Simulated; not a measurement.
Entries from a set of simulations; values are calculated unless marked as measured.

**ThCo: which magnetic order is lowest**

The structure is orthorhombic, space group Cmcm (No. 63). Conventional cell: a = 3.740 Å, b = 10.880 Å, c = 4.160 Å, α = 90.00°, β = 90.00°, γ = 90.00°. Nearest to Th lie 7 Co at 2.85 to 3.05 Å. Nearest to Co lie 2 Co at 2.77 Å and 7 Th at 2.85 to 3.05 Å. Farther neighbours are not listed.

```
Th Co
1.0
     1.87000   -5.44000    0.00000
     1.87000    5.44000    0.00000
     0.00000    0.00000    4.16000
Th Co
2 2
Direct
  0.86400 0.13600 0.25000
  0.13600 0.86400 0.75000
  0.58400 0.41600 0.25000
  0.41600 0.58400 0.75000
```

```yaml
method: LDA; plane-wave spin-polarised DFT, collinear, default PAW files, self-consistent single point (and 1 further level or step)
program: unnamed code
settings_of_one_run: cutoff 420 eV, 10×10×8 k-mesh, Fermi-Dirac occupations, smearing width 0.1 eV, start orbitals atoms, PAW set soft 2
cost: 2 runs, 44 s in all on 4 threads of AMD EPYC 9B45 (Zen 5), shared host (the runs of this entry)
notes: The program’s warnings: seeded moment not kept. Functional: LDA. The cell is a database entry; whether it is the phase that this substance takes at low temperature was not checked, so the results belong to this structure alone.
lowest_state_found: non-magnetic
starts_that_kept_a_moment: 0 of 2
```

None of the 2 starts keeps a moment, so these runs find no magnetism at this level; orders in larger cells may still exist. The runs' energies spread over under 0.001 meV an atom.

[Logs and program files are shortened in this print: banners, set-up blocks, solver, clock and traceback lines can be left out without a mark of their own.]

[Logs are printed without paths, hosts, clocks, repeated set-up lines and the standing remarks that a program may print on its own settings, such as how far it seeks lower states.]

[Hosts, paths, dates, database ids (printed as entryN), source tags and the programs' standing remarks are cut or masked in the printed files.]

[Where a cell is said to come from a database of computed structures, the database is the Materials Project.]
